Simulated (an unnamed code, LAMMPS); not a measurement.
## Zn2+ BF4- in dimethoxyethane and tetrahydrofuran at 400 K (85 atoms): a reference run and its variants

Density of this cell: 1.15 g/cm³. The cell holds 85 atoms: 20 C, 8 O, 46 H, 2 B, 8 F and 1 Zn. Its edges and angles: a = 9.806 Å, b = 9.806 Å, c = 9.806 Å, α = 90.0°, β = 90.0°, γ = 90.0°. 3 dimethoxyethane, 2 tetrahydrofuran, 1 Zn2+, 2 BF4- placed at random, at 1.15 g/cm³; overlaps pushed apart, then 10 ps at 550 K with stiff harmonic cages for PF6 and BF4 with UFF radii; divalent ions of Li, Roberts, Chakravorty and Merz (J. Chem. Theory Comput. 9, 2733 (2013)); MMFF94 bonds, angles, torsions, charges and radii (Halgren, J. Comput. Chem. 17, 490 (1996)) in harmonic and 12-6 forms; charges of ions scaled by 0.8. Snapshot after 30 ps at 400 K and fixed volume.

Geometry: as built.

Reference run: Kohn-Sham DFT, PBE+D4, PAW (set soft_2), plane waves (unnamed code), cutoff 420 eV, Γ point, fermi-dirac smearing of 0.05 eV.

- r.m.s. force component: 1.105 eV/Å
- pressure: 3.888 GPa
- gap (highest filled to lowest empty level): 3.861 eV
- SCF cycles: 10
- time: 8.2 s on 4 threads of Arm Neoverse V2, shared host

Q: Estimate how much each variant changes the results, and its time and memory.
- r2SCAN+rVV10 (500 eV)
- functional r2SCAN+D4 (500 eV)
- support functions medium
- k-mesh 2×2×2
- support functions low
- norm-conserving potentials (1320 eV)
- crystal.symmetry.detect = false, magnetization.spin_polarized = true, scf.occupations.method = "tetrahedron" and scf.occupations.width removed

Each row is set against the plane-wave reference (Kohn-Sham DFT, PBE+D4, PAW (set soft_2), plane waves; r.m.s. force component 1.10 eV/Å). Energies are set beside the reference only for runs with its functional, potentials and electron count. Times are for 4 threads of Arm Neoverse V2, shared host. The reference's time includes ELF and grids, which some other runs skip.

```csv
run,"Δ force, r.m.s. (meV/Å)",share of r.m.s. force (%),Δ energy (meV/atom),Δ pressure (GPa),Δ gap (eV),cycles,time,host memory (GiB)
reference,-,-,-,-,-,10,8.2 s,1.0
r2SCAN+rVV10 (500 eV),131,11.9,-,-1.72,0.497,10,68 s,3.0
functional r2SCAN+D4 (500 eV),146,13.2,-,-1.73,0.637,10,23 s,2.3
support functions medium,5.81,0.526,-4.51,-0.0257,6.0e-4,20,1.8 min,2.4
k-mesh 2×2×2,4.55,0.412,-0.0539,0.0056,6.0e-4,10,47 s,4.3
support functions low,5.79,0.524,-4.51,-0.0258,3.0e-4,19,97 s,2.2
norm-conserving potentials (1320 eV),11.8,1.06,-,-0.0211,1.0e-4,14,44 s,3.5
"crystal.symmetry.detect = false, magnetization.spin_polarized = true, scf.occupations.method = "tetrahedron" and scf.occupations.width removed §",0.01,9.0e-4,-,0,1.0e-4,13,9.8 s,1.2
```

§ No starting moments were typed, so this run doesn't test for magnetism.

Among the changes of functional, dispersion, potentials or spin set against this reference that can be judged, functional r2SCAN+D4 (500 eV) moves the forces most, by 146 meV/Å r.m.s. (13 %). Left aside, for changing more than the model or being in doubt: crystal.symmetry.detect = false, magnetization.spin_polarized = true, scf.occupations.method = "tetrahedron" and scf.occupations.width removed (0.01 meV/Å). Among numerical settings the force difference runs from 4.6 meV/Å (k-mesh 2×2×2) to 5.8 meV/Å (support functions medium). At 85 atoms the fastest of the runs at a preset level, support functions low, takes roughly 12 times the time of plane waves (whose run also made extra analyses, so the like-for-like ratio is larger), in 19 SCF cycles against 10. Differences between support functions and plane waves include what basis error the plane-wave run still has. 

[Logs are printed without paths, hosts, clocks, repeated set-up lines and the standing remarks that a program may print on its own settings, such as how far it seeks lower states.]

[Hosts, paths, dates, database ids (printed as entryN), source tags and the programs' standing remarks are cut or masked in the printed files.]

[The MMFF94 radii named for the starting cell were scaled by 0.96; in molecules described by MMFF94, hydrogen bound to N, O or S took a small fixed 12-6 site in their place.]
